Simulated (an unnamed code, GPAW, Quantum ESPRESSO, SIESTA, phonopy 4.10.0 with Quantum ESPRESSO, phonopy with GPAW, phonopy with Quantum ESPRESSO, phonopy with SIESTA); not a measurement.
# ScGa3 (Pm-3m): frozen phonons in the unit cell

Aim: the zone-centre modes of ScGa3 (Pm-3m) from the forces on displaced atoms, in more than one program.

Calculated with Quantum ESPRESSO 7.5; DFT LDA, scalar-relativistic, plane waves, JTH PAW pseudopotentials (first level).

## 1. Set-up

It takes space group Pm-3m (No. 221, cubic). Conventional cell: a = 4.095 Å, b = 4.095 Å, c = 4.095 Å, α = 90.00°, β = 90.00°, γ = 90.00°. Nearest to Sc lie 12 Ga at 2.90 Å. Nearest to Ga lie 4 Sc at 2.90 Å and 8 Ga at 2.90 Å. Farther neighbours are not listed.

## 2. A probe with smearing

A cheap run with smearing and empty bands tells whether the crystal has a gap, which sets the smearing width and the k meshes later on.

This step: DFT LDA, scalar-relativistic, plane waves, PAW; PAW set soft_1 (unnamed code).

Contents of input.yaml:

```yaml
crystal:
  lattice:
    - [4.095, 0.0, 0.0]
    - [0.0, 4.095, 0.0]
    - [0.0, 0.0, 4.095]
  atoms:
    - { symbol: Sc, position: [0.0, 0.0, 0.0] }
    - { symbol: Ga, position: [0.0, 0.5, 0.5] }
    - { symbol: Ga, position: [0.5, 0.0, 0.5] }
    - { symbol: Ga, position: [0.5, 0.5, 0.0] }
kpoints:
  mp_grid: { grid: [4, 4, 4] }
hamiltonian:
  xc: lda
  pseudopotentials: { kind: paw, paw: { folder: soft_1 }, xc_functional: pbe }
scf:
  occupations: { method: gaussian, width: 0.1 }
output:
  forces: true
  stress: true
  eigenvalues: true
```

Started as:

```
$ dft run input.yaml --threads 4 --pin off --max-ram 9216MiB --backend cpu --events-out ev --progress --plain --runs-dir out
```

Numbers of over 12 decimals in the logs are rounded to 6 here.

What it wrote:

```text
Engine: dft, x86_64-unknown-linux-gnu
Pseudopotentials: kind: paw
Pseudopotential: Sc, paw, valence charge 11, recommended cutoff 420 eV (normal), soft_1/Sc.paw
Pseudopotential: Ga, paw, valence charge 13, recommended cutoff 420 eV (normal), soft_1/Ga.paw
Functional definition: SPW92
  exchange = slater_x
  correlation = pw_c
Crystal: 4 atoms, lattice volume = 68.669 Å³
Basis set: ecut = 420 eV, 1357 PW (Γ)
Bands: 30, of which v1, the nominal top of the filled ones, is band 25 counted from 1 (24 counted from 0)
Symmetry: 48 space group operations
Space group: Pm-3m (ITA 221), of the structure as read, at distance tolerance 4.1e-5 Å
k-points: 10 of 64
Non-local potential: Sc, projectors of the file, l = 0: 3, l = 1: 2, l = 2: 3, l = 3: 1
Non-local potential: Ga, projectors of the file, l = 0: 2, l = 1: 2, l = 2: 3, l = 3: 1
[...]
Σ components = -13212.204909   (vs F -13212.204909, Δ=0.00e0)
--- Forces (eV/Å), atoms counted from 1 ---
  atom   1  Sc    -0.00000000    -0.00000000    -0.00000000
  atom   2  Ga     0.00000000    -0.00000000    -0.00000000
  atom   3  Ga    -0.00000000    -0.00000000     0.00000000
  atom   4  Ga     0.00000000     0.00000000     0.00000000
  max |Σ_I F_I| component: 2.10e-30 eV/Å
--- Stress (GPa, compression-positive) ---
       -4.494883       0.000000       0.000000
       -0.000000      -4.494883      -0.000000
        0.000000      -0.000000      -4.494883
  P = ⅓ Tr σ = -4.4949 GPa (-44.949 kbar)
--- Band table (eV; the first three rows and the last of 10) ---
  k-point 0: bands = [... 21 lower, 8.2638, 9.5695, 9.5695, 9.5695, 13.1140, 13.1140, 13.1140, 14.5831, ... 1 higher]
  k-point 1: bands = [... 21 lower, 8.7443, 9.7132, 9.7132, 11.4068, 12.5725, 12.8787, 12.8787, 13.1617, ... 1 higher]
  k-point 2: bands = [... 21 lower, 9.8270, 9.8270, 10.1296, 10.2761, 12.9748, 12.9748, 13.2110, 13.2575, ... 1 higher]
  k-point 9: bands = [... 21 lower, 5.7979, 7.0454, 8.4803, 8.4803, 8.4803, 13.7966, 13.8640, 13.8640, ... 1 higher]
[key lines of the parts left out:]
SCF converged after 8 iterations
Free energy (F): -13212.204909 eV
Fermi energy:    11.526467 eV
```

Elapsed: 2.4 s, on 4 threads of Intel Xeon at 2.70GHz, shared host; peak memory 0.37 GiB.

Worked out from the results:

```yaml
pressure: -4.495 GPa
volume_per_atom: 17.17 Å³
gap_on_the_k_mesh: 0 eV
```

No gap opens on this mesh, so smearing is kept; the start stands at -4.5 GPa.

## 3. The level's own cell, Quantum ESPRESSO LDA

A level has its own equilibrium cell, which is sought here; levels that aren't relaxed below take the first one's cell. Plane waves with JTH PAW potentials: the basis doesn't move with the atoms and converges with the cutoff.

This step: DFT LDA, scalar-relativistic, plane waves, JTH PAW pseudopotentials (Quantum ESPRESSO 7.5).

Contents of relax.py:

```python
import os
import numpy as np
from ase.io import read, write
from ase.calculators.espresso import Espresso, EspressoProfile
from ase.constraints import FixSymmetry
from ase.optimize import BFGS
from ase.filters import FrechetCellFilter

def calculator(label):
    return Espresso(profile=EspressoProfile(command='mpirun -n 4 pw.x -nk 4', pseudo_dir=os.path.abspath('pseudo')), directory=label,
                    pseudopotentials={'Sc': 'Sc.upf', 'Ga': 'Ga.upf'}, kpts=(10, 10, 10),
                    input_data=dict(ecutwfc=68.0, ecutrho=340.0, occupations='smearing', smearing='fd', degauss=0.00735, conv_thr=1e-10,
                                    mixing_beta=0.7, electron_maxstep=200, tprnfor=True, tstress=True))

atoms = read('POSCAR')
atoms.set_constraint(FixSymmetry(atoms, symprec=1e-3))
atoms.calc = calculator('relax')
opt = BFGS(FrechetCellFilter(atoms), trajectory='relax.traj')
if not opt.run(fmax=0.002, steps=80):
    raise RuntimeError('relaxation not converged')
print('cell', atoms.cell.cellpar().round(4), 'volume per atom', round(atoms.get_volume() / len(atoms), 4))
```

Contents of POSCAR:

```
Sc Ga
 1.0000000000000000
     4.0949999999999998    0.0000000000000000    0.0000000000000000
     0.0000000000000000    4.0949999999999998    0.0000000000000000
     0.0000000000000000    0.0000000000000000    4.0949999999999998
 Sc  Ga 
   1   3
Direct
  0.0000000000000000  0.0000000000000000  0.0000000000000000
  0.0000000000000000  0.5000000000000000  0.5000000000000000
  0.5000000000000000  0.0000000000000000  0.5000000000000000
  0.5000000000000000  0.5000000000000000  0.0000000000000000
```

Started as:

```
$ python relax.py
```

What it wrote:

```text
[clock times left out]
Step          Energy          fmax
BFGS:    0   -13207.349352        0.594774
BFGS:    1   -13207.363727        0.545732
BFGS:    2   -13207.433677        0.057178
BFGS:    3   -13207.434552        0.004509
BFGS:    4   -13207.434553        0.000000
cell [ 3.9992  3.9992  3.9992 90.     90.     90.    ] volume per atom 15.9898
```

The steps of the relaxation:

| step | energy less that of the first step (eV) | volume (Å³) |
| --- | --- | --- |
| 1 | 0.0000 | 68.67 |
| 2 | -0.0144 | 68.23 |
| 3 | -0.0843 | 63.56 |
| 4 | -0.0852 | 63.99 |
| 5 | -0.0852 | 63.96 |

| conventional cell, symmetrised | before | after | change |
| --- | --- | --- | --- |
| a (Å) | 4.095 | 3.999 | -2.3 % |
| b (Å) | 4.095 | 3.999 | -2.3 % |
| c (Å) | 4.095 | 3.999 | -2.3 % |
| volume (Å³/atom) | 17.17 | 15.99 | -6.9 % |

Final coordinates:

```
Sc Ga
1.0
     3.99915    0.00000    0.00000
     0.00000    3.99915    0.00000
     0.00000    0.00000    3.99915
Sc Ga
1 3
Direct
  0.00000 0.00000 0.00000
  0.00000 0.50000 0.50000
  0.50000 0.00000 0.50000
  0.50000 0.50000 0.00000
```

Numbers from this step:

| Item | Value |
| --- | --- |
| volume per atom | 15.99 Å³ |

The cutoff is raised for this step, since the stress converges more slowly than the forces and a low one would shrink the cell.

## 4. Forces on displaced atoms, Quantum ESPRESSO LDA (own cell)

At the zone centre all cells move alike, so single atoms of the unit cell are moved, by 0.02 Å along the few directions that symmetry leaves unlike.

Contents of forces.py:

```python
import os
import numpy as np
from ase.io import read, write
from ase.calculators.espresso import Espresso, EspressoProfile
from glob import glob

def calculator(label):
    return Espresso(profile=EspressoProfile(command='mpirun -n 4 pw.x -nk 4', pseudo_dir=os.path.abspath('pseudo')), directory=label,
                    pseudopotentials={'Sc': 'Sc.upf', 'Ga': 'Ga.upf'}, kpts=(10, 10, 10),
                    input_data=dict(ecutwfc=50.0, ecutrho=250.0, occupations='smearing', smearing='fd', degauss=0.00735, conv_thr=1e-10,
                                    mixing_beta=0.7, electron_maxstep=200, tprnfor=True, tstress=False))

forces = []
for name in sorted(glob('POSCAR-*')):
    atoms = read(name, format='vasp')
    atoms.calc = calculator(name.replace('POSCAR', 'disp'))
    forces.append(atoms.get_forces())
    print(name, 'energy', round(atoms.get_potential_energy(), 6), 'eV  largest force', round(float(abs(forces[-1]).max()), 5), 'eV/A', flush=True)
np.save('forces.npy', np.array(forces))
```

Contents of POSCAR:

```
Sc Ga
 1.0000000000000000
     3.9991531000000000    0.0000000000000000    0.0000000000000000
     0.0000000000000000    3.9991531000000000    0.0000000000000000
     0.0000000000000000    0.0000000000000000    3.9991531000000000
 Sc  Ga 
   1   3
Direct
  0.0000000000000000  0.0000000000000000  0.0000000000000000
  0.0000000000000000  0.5000000000000000  0.5000000000000000
  0.5000000000000000  0.0000000000000000  0.5000000000000000
  0.5000000000000000  0.5000000000000000  0.0000000000000000
```

Contents of displace.py:

```python
import phonopy
from phonopy.interface.calculator import read_crystal_structure, write_supercells_with_displacements

cell, info = read_crystal_structure('POSCAR', interface_mode='vasp')
ph = phonopy.Phonopy(cell, supercell_matrix=[1, 1, 1], primitive_matrix='P')
ph.generate_displacements(distance=0.02)
write_supercells_with_displacements('vasp', ph.supercell, ph.supercells_with_displacements)
ph.save('phonopy_disp.yaml')
print(len(ph.supercells_with_displacements), 'displaced supercells of', len(ph.supercell), 'atoms')
```

Started as:

```
$ python displace.py
$ python forces.py
```

What it wrote:

```text
POSCAR-001 energy -13207.421175 eV  largest force 0.16661 eV/A
POSCAR-002 energy -13207.421931 eV  largest force 0.07722 eV/A
```

The largest force components lie between 0.077 and 0.17 eV/Å. The forces are taken at 50 Ry, well under the cutoff of the relaxation, so they carry a larger basis error.

## 5. From forces to phonons, Quantum ESPRESSO LDA (own cell)

Forces over shifts give the constants, symmetry fills in the rest, and the drift of the forces is removed so that the acoustic modes vanish at Γ.

Contents of phonons.py:

```python
import numpy as np
import phonopy

ph = phonopy.load('phonopy_disp.yaml', produce_fc=False, is_nac=False)
f = np.load('forces.npy')
ph.forces = f - f.mean(axis=1, keepdims=True)
ph.produce_force_constants()
ph.symmetrize_force_constants()
ph.run_qpoints([[0, 0, 0]])
print('THz', np.round(ph.qpoints.frequencies[0], 3))
ph.set_irreps([0, 0, 0], degeneracy_tolerance=0.05)
ph.show_irreps()
```

Started as:

```
$ python phonons.py
```

What it wrote:

```text
THz [-0.    -0.     0.     4.108  4.108  4.108  4.125  4.125  4.125  7.913
  7.913  7.913]

-------------------------------
  Irreducible representations
-------------------------------
q-point: [0. 0. 0.]
Point group: m-3m
Point group at q-point: m-3m

Original rotation matrices:

     1         2         3         4         5         6
 --------  --------  --------  --------  --------  --------
  1  0  0  -1  0  0   0 -1  0   0  1  0  -1  0  0   1  0  0
  0  1  0   0 -1  0   1  0  0  -1  0  0   0 -1  0   0  1  0
  0  0  1   0  0 -1   0  0  1   0  0 -1   0  0  1   0  0 -1

     7         8         9        10        11        12
 --------  --------  --------  --------  --------  --------
  0  1  0   0 -1  0   1  0  0  -1  0  0   0 -1  0   0  1  0
 -1  0  0   1  0  0   0 -1  0   0  1  0  -1  0  0   1  0  0
  0  0  1   0  0 -1   0  0 -1   0  0  1   0  0 -1   0  0  1

    13        14        15        16        17        18
 --------  --------  --------  --------  --------  --------
 -1  0  0   1  0  0   0  1  0   0 -1  0   0  0  1   0  0 -1
  0  1  0   0 -1  0   1  0  0  -1  0  0   1  0  0  -1  0  0
  0  0 -1   0  0  1   0  0 -1   0  0  1   0  1  0   0 -1  0

    19        20        21        22        23        24
 --------  --------  --------  --------  --------  --------
  0  0  1   0  0 -1   0  0  1   0  0 -1   0  0  1   0  0 -1
  0 -1  0   0  1  0  -1  0  0   1  0  0   0  1  0   0 -1  0
  1  0  0  -1  0  0   0 -1  0   0  1  0  -1  0  0   1  0  0

    25        26        27        28        29        30
 --------  --------  --------  --------  --------  --------
  0  0 -1   0  0  1   0  0 -1   0  0  1   0  0 -1   0  0  1
  1  0  0  -1  0  0   0 -1  0   0  1  0  -1  0  0   1  0  0
  0 -1  0   0  1  0  -1  0  0   1  0  0   0  1  0   0 -1  0

    31        32        33        34        35        36
 --------  --------  --------  --------  --------  --------
  0  0 -1   0  0  1   0  1  0   0 -1  0   1  0  0  -1  0  0
[...]
37        38        39        40        41        42
 --------  --------  --------  --------  --------  --------
[...]
43        44        45        46        47        48
 --------  --------  --------  --------  --------  --------
[...]
Transformation matrix:

 1.000  0.000  0.000
 0.000  1.000  0.000
 0.000  0.000  1.000

Rotation matrices after transformation matrix:

     E         i        C4        S4       C4^2       sgh
 --------  --------  --------  --------  --------  --------
[...]
C4        S4       C4^2       sgh       C2        sgd
 --------  --------  --------  --------  --------  --------
[...]
C4^2       sgh       C2        sgd       C3        S6
 --------  --------  --------  --------  --------  --------
[...]
C2        sgd       C3        S6        C4        S4
 --------  --------  --------  --------  --------  --------
[...]
C3        S6        C2        sgd       C3        S6
 --------  --------  --------  --------  --------  --------
[...]
C4        S4        C3        S6        C4        S4
 --------  --------  --------  --------  --------  --------
[...]
0  1  0   0 -1  0   0  0  1   0  0 -1   0  0  1   0  0 -1
  1  0  0  -1  0  0   1  0  0  -1  0  0   0 -1  0   0  1  0

    C3        S6        C2        sgd       C3        S6
 --------  --------  --------  --------  --------  --------
  0 -1  0   0  1  0  -1  0  0   1  0  0   0 -1  0   0  1  0
  0  0  1   0  0 -1   0  0  1   0  0 -1   0  0 -1   0  0  1
 -1  0  0   1  0  0   0  1  0   0 -1  0   1  0  0  -1  0  0

    C2        sgd       C3        S6        C4        S4
 --------  --------  --------  --------  --------  --------
 -1  0  0   1  0  0   0  1  0   0 -1  0   1  0  0  -1  0  0
  0  0 -1   0  0  1   0  0 -1   0  0  1   0  0 -1   0  0  1
  0 -1  0   0  1  0  -1  0  0   1  0  0   0  1  0   0 -1  0

Character table:

  1 (  -0.000): T1u
    ( 3,   0.0) ( 3, 180.0) ( 1,   0.0) ( 1, 180.0) ( 1, 180.0) ( 1,   0.0)
    ( 1,   0.0) ( 1, 180.0) ( 1, 180.0) ( 1,   0.0) ( 1, 180.0) ( 1,   0.0)
    ( 1, 180.0) ( 1,   0.0) ( 1, 180.0) ( 1,   0.0) ( 0,   0.0) ( 0,   0.0)
    ( 1, 180.0) ( 1,   0.0) ( 0,   0.0) ( 0,   0.0) ( 1,   0.0) ( 1, 180.0)
    ( 0,   0.0) ( 0,   0.0) ( 1, 180.0) ( 1,   0.0) ( 0,   0.0) ( 0,   0.0)
    ( 1,   0.0) ( 1, 180.0) ( 0,   0.0) ( 0,   0.0) ( 1,   0.0) ( 1, 180.0)
    ( 0,   0.0) ( 0,   0.0) ( 1, 180.0) ( 1,   0.0) ( 0,   0.0) ( 0,   0.0)
    ( 1, 180.0) ( 1,   0.0) ( 0,   0.0) ( 0,   0.0) ( 1,   0.0) ( 1, 180.0)

  4 (   4.108): Not found. Try adjusting tolerance value in IRREPS.
    ( 6,   0.0) ( 6, 180.0) ( 0,   0.0) ( 0,   0.0) ( 2, 180.0) ( 2,   0.0)
    ( 0,   0.0) ( 0,   0.0) ( 2, 180.0) ( 2,   0.0) ( 0,   0.0) ( 0,   0.0)
    ( 2, 180.0) ( 2,   0.0) ( 0,   0.0) ( 0,   0.0) ( 0,   0.0) ( 0,   0.0)
    ( 0,   0.0) ( 0,   0.0) ( 0,   0.0) ( 0,   0.0) ( 0,   0.0) ( 0,   0.0)
    ( 0,   0.0) ( 0,   0.0) ( 0,   0.0) ( 0,   0.0) ( 0,   0.0) ( 0,   0.0)
    ( 0,   0.0) ( 0,   0.0) ( 0,   0.0) ( 0,   0.0) ( 0,   0.0) ( 0,   0.0)
    ( 0,   0.0) ( 0,   0.0) ( 0,   0.0) ( 0,   0.0) ( 0,   0.0) ( 0,   0.0)
    ( 0,   0.0) ( 0,   0.0) ( 0,   0.0) ( 0,   0.0) ( 0,   0.0) ( 0,   0.0)

 10 (   7.913): T1u
    ( 3,   0.0) ( 3, 180.0) ( 1,   0.0) ( 1, 180.0) ( 1, 180.0) ( 1,   0.0)
    ( 1,   0.0) ( 1, 180.0) ( 1, 180.0) ( 1,   0.0) ( 1, 180.0) ( 1,   0.0)
    ( 1, 180.0) ( 1,   0.0) ( 1, 180.0) ( 1,   0.0) ( 0,   0.0) ( 0,   0.0)
    ( 1, 180.0) ( 1,   0.0) ( 0,   0.0) ( 0,   0.0) ( 1,   0.0) ( 1, 180.0)
    ( 0,   0.0) ( 0,   0.0) ( 1, 180.0) ( 1,   0.0) ( 0,   0.0) ( 0,   0.0)
    ( 1,   0.0) ( 1, 180.0) ( 0,   0.0) ( 0,   0.0) ( 1,   0.0) ( 1, 180.0)
    ( 0,   0.0) ( 0,   0.0) ( 1, 180.0) ( 1,   0.0) ( 0,   0.0) ( 0,   0.0)
    ( 1, 180.0) ( 1,   0.0) ( 0,   0.0) ( 0,   0.0) ( 1,   0.0) ( 1, 180.0)
```

Numbers from this step:

- highest optical zone-centre mode (no LO-TO term): 264.0 cm⁻¹
- lowest optical zone-centre mode: 137.0 cm⁻¹

No LO-TO term; unit eigenvectors of the mass-weighted matrix. The modes at Γ (shares of kinetic energy by element, %):

| mode | frequency (cm⁻¹) | Sc % | Ga % |
| --- | --- | --- | --- |
| 1 | 0.0 | 18 | 82 |
| 2 | 0.0 | 18 | 82 |
| 3 | 0.0 | 18 | 82 |
| 4 | 137.0 | 0 | 100 |
| 5 | 137.0 | 0 | 100 |
| 6 | 137.0 | 0 | 100 |
| 7 | 137.6 | 14 | 86 |
| 8 | 137.6 | 14 | 86 |
| 9 | 137.6 | 14 | 86 |
| 10 | 264.0 | 69 | 31 |
| 11 | 264.0 | 69 | 31 |
| 12 | 264.0 | 69 | 31 |

Displacements in mode 4 (137.0 cm⁻¹), the largest set to 1:
```
Sc1  0.00  0.00  0.00
Ga2  0.00  0.00 -1.00
Ga3 -0.03  0.00  1.00
Ga4  0.03  0.00  0.00
```

Displacements in mode 12 (264.0 cm⁻¹), the largest set to 1:
```
Sc1  0.00  0.12  1.00
Ga2  0.00 -0.04 -0.38
Ga3  0.00  0.01 -0.38
Ga4  0.00 -0.04  0.11
```

The lowest optical mode at Γ lies at 137 cm⁻¹.

## 6. The level's own cell, GPAW LDA

A level has its own equilibrium cell, which is sought here; levels that aren't relaxed below take the first one's cell. Plane waves don't move with the atoms and converge with the cutoff; the PAW setups add fixed atomic parts.

This step: DFT LDA, scalar-relativistic, plane waves, GPAW PAW setups (GPAW 26.7.0).

Contents of relax.py:

```python
import os
import numpy as np
from ase.io import read, write
from gpaw import GPAW, PW, FermiDirac
from ase.constraints import FixSymmetry
from ase.optimize import BFGS
from ase.filters import FrechetCellFilter

def calculator(label):
    return GPAW(mode=PW(650), xc='LDA', kpts={'size': (10, 10, 10), 'gamma': True}, occupations=FermiDirac(0.1),
                convergence={'forces': 1e-4, 'density': 1e-7}, maxiter=200, txt=label + '.txt')

atoms = read('POSCAR')
atoms.set_constraint(FixSymmetry(atoms, symprec=1e-3))
atoms.calc = calculator('relax')
opt = BFGS(FrechetCellFilter(atoms), trajectory='relax.traj')
if not opt.run(fmax=0.002, steps=80):
    raise RuntimeError('relaxation not converged')
print('cell', atoms.cell.cellpar().round(4), 'volume per atom', round(atoms.get_volume() / len(atoms), 4))
```

POSCAR is that of step 4.

Started as:

```
$ mpirun -n 4 gpaw python relax.py
```

What it wrote:

```text
[clock times left out]
Step          Energy          fmax
BFGS:    0      -18.334879        0.041537
BFGS:    1      -18.334950        0.037391
BFGS:    2      -18.335271        0.000128
cell [ 4.0051  4.0051  4.0051 90.     90.     90.    ] volume per atom 16.0613
cell [ 4.0051  4.0051  4.0051 90.     90.     90.    ] volume per atom 16.0613
cell [ 4.0051  4.0051  4.0051 90.     90.     90.    ] volume per atom 16.0613
cell [ 4.0051  4.0051  4.0051 90.     90.     90.    ] volume per atom 16.0613
```

Relaxation path:

| step | energy less that of the first step (eV) | volume (Å³) |
| --- | --- | --- |
| 1 | 0.0000 | 63.96 |
| 2 | -0.0001 | 63.99 |
| 3 | -0.0004 | 64.25 |

| conventional cell, symmetrised | before | after | change |
| --- | --- | --- | --- |
| a (Å) | 3.999 | 4.005 | +0.1 % |
| b (Å) | 3.999 | 4.005 | +0.1 % |
| c (Å) | 3.999 | 4.005 | +0.1 % |
| volume (Å³/atom) | 15.99 | 16.06 | +0.4 % |

The relaxed structure:

```
CELL_PARAMETERS angstrom
4.00510 0.00000 0.00000
0.00000 4.00510 0.00000
0.00000 0.00000 4.00510
ATOMIC_POSITIONS crystal
Sc 0.00000 0.00000 0.00000
Ga 0.00000 0.50000 0.50000
Ga 0.50000 0.00000 0.50000
Ga 0.50000 0.50000 0.00000
```

Numbers from this step:

- volume per atom: 16.06 Å³

Its volume is 0.4 % above that of the first level. The cutoff is raised for this step, since the stress converges more slowly than the forces and a low one would shrink the cell.

## 7. Forces on displaced atoms, GPAW LDA (own cell)

Contents of forces.py:

```python
import os
import numpy as np
from ase.io import read, write
from gpaw import GPAW, PW, FermiDirac
from glob import glob
from ase.parallel import parprint, world

def calculator(label):
    return GPAW(mode=PW(600), xc='LDA', kpts={'size': (10, 10, 10), 'gamma': True}, occupations=FermiDirac(0.1),
                convergence={'forces': 1e-4, 'density': 1e-7}, maxiter=200, txt=label + '.txt')

forces = []
for name in sorted(glob('POSCAR-*')):
    atoms = read(name, format='vasp')
    atoms.calc = calculator(name.replace('POSCAR', 'disp'))
    forces.append(atoms.get_forces())
    parprint(name, 'energy', round(atoms.get_potential_energy(), 6), 'eV  largest force', round(float(abs(forces[-1]).max()), 5), 'eV/A', flush=True)
if world.rank == 0:
    np.save('forces.npy', np.array(forces))
```

Contents of POSCAR:

```
Sc Ga
 1.0000000000000000
     4.0051022000000005    0.0000000000000000    0.0000000000000000
     0.0000000000000000    4.0051022000000005    0.0000000000000000
     0.0000000000000000    0.0000000000000000    4.0051022000000005
 Sc  Ga 
   1   3
Direct
  0.0000000000000000  0.0000000000000000  0.0000000000000000
  0.0000000000000000  0.5000000000000000  0.5000000000000000
  0.5000000000000000  0.0000000000000000  0.5000000000000000
  0.5000000000000000  0.5000000000000000  0.0000000000000000
```

displace.py is that of step 4.

Started as:

```
$ python displace.py
$ mpirun -n 4 gpaw python forces.py
```

What it wrote:

```text
POSCAR-001 energy -18.3092 eV  largest force 0.16333 eV/A
POSCAR-002 energy -18.309871 eV  largest force 0.07862 eV/A
```

Numbers from this step:

- net force left over, by displaced cell: 0, 0 eV/Å

The largest force components lie between 0.079 and 0.16 eV/Å.

(Continued in part 2 of 2.)

[Host names and launcher messages were left out of these logs when they were recorded.]

[Logs are printed without paths, hosts, clocks, repeated set-up lines and the standing remarks that a program may print on its own settings, such as how far it seeks lower states.]

[Hosts, paths, dates, database ids (printed as entryN), source tags and the programs' standing remarks are cut or masked in the printed files.]
